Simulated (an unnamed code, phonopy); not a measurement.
# Au (Gold): B_T against temperature, fitted and tested on a withheld row

The database entry behind the starting cell differs from later determinations by our own check (0.1 to 0.3 % short, probably kX units), so it need not match the best structure at ambient conditions.

System: Au (Gold), 1 Au in the cell, space group Fm-3m. Cell as run: a = 2.887, b = 2.887, c = 2.887 Å, angles 60.0, 60.0, 60.0°, 1 atoms. From the study “Au (Gold, Fm-3m): phonons against volume”.

Method: DFT PBEsol, scalar-relativistic, plane waves, PAW (unnamed code). Settings shared by all rows: cutoff 420 eV.

Phonopy-qha, vinet fit of F(V) at each temperature; no electronic free energy.

Computed values, one withheld:

```tsv
temperature (K)	B_T (GPa)
100	168.24
150	165.10
200	161.82
250	158.45
300	154.97
350	151.38
400	147.69
450	143.90
500	139.99
550	135.96
600	131.82
650	?
700	123.17
```

What B_T should the row at temperature = 650 K hold? Fit a suitable law to the other rows.

**Law.** Once most modes are excited, both the growth of the volume and the vibrations' own part of the curvature go almost in proportion to T, so B_T is close to a straight line. Only rows from 300 K up are used. In symbols, B_T = c0 + c1 τ, τ = T/100 K, with B_T in GPa.

**Fit.** Least squares on 8 rows: the means are 4.8125 for τ and 141.11 for the value; the sums about the means are Sxx = 12.4688 and Sxy = -98.845. So c1 = Sxy/Sxx = -7.9274 and c0 = 141.11 − c1 × 4.8125 = 179.261.

```tsv
temperature (K)	τ	computed	fit	computed − fit
300	3	154.97	155.479	-0.509
350	3.5	151.38	151.515	-0.135
400	4	147.69	147.551	0.139
450	4.5	143.90	143.588	0.312
500	5	139.99	139.624	0.366
550	5.5	135.96	135.660	0.300
600	6	131.82	131.697	0.123
700	7	123.17	123.769	-0.599
```

The modulus falls by 7.93 GPa for each 100 K, 5.1 % of its value at 300 K.

**Prediction.** At temperature = 650 K, τ = 6.5, so the law predicts 127.733 GPa. The computed value is 127.56 GPa, 0.173 below the prediction (0.1 % of it). The row lies between fitted rows, so this is an interpolation. The miss is smaller than the rms residual of the fit, 0.352.

Wall times in the study that this comes from, which may hold more runs than are used here (unnamed code, PBEsol, Au, 1 atom, cutoff 420 eV), all on 4 threads of Intel Xeon Platinum 8259CL at 2.50GHz (Skylake/Cascade Lake), shared host:

| run | k-mesh | q-mesh | runs | wall time |
| --- | --- | --- | --- | --- |
| SCF | 8×8×8 | – | 1 | 0.52 s |
| cell relaxation | 18×18×18 | – | 1 | 4.3 s |
| cell relaxation | 20×20×20 | – | 1 | 4.1 s |
| DFPT phonons | 20×20×20 | 4×4×4 | 6 | 3 to 3.4 min each |
| SCF | 20×20×20 | – | 5 | 1.1 to 1.4 s each |

[Logs are printed without paths, hosts, clocks, repeated set-up lines and the standing remarks that a program may print on its own settings, such as how far it seeks lower states.]

[Hosts, paths, dates, database ids (printed as entryN), source tags and the programs' standing remarks are cut or masked in the printed files.]

[A step with changed settings may run another functional than the one named; its input shows which.]

[Pressures of single members of a volume series are the stress at the run's cutoff; with an incomplete basis they can lie off −dE/dV of the same runs, and they are not shown converged.]
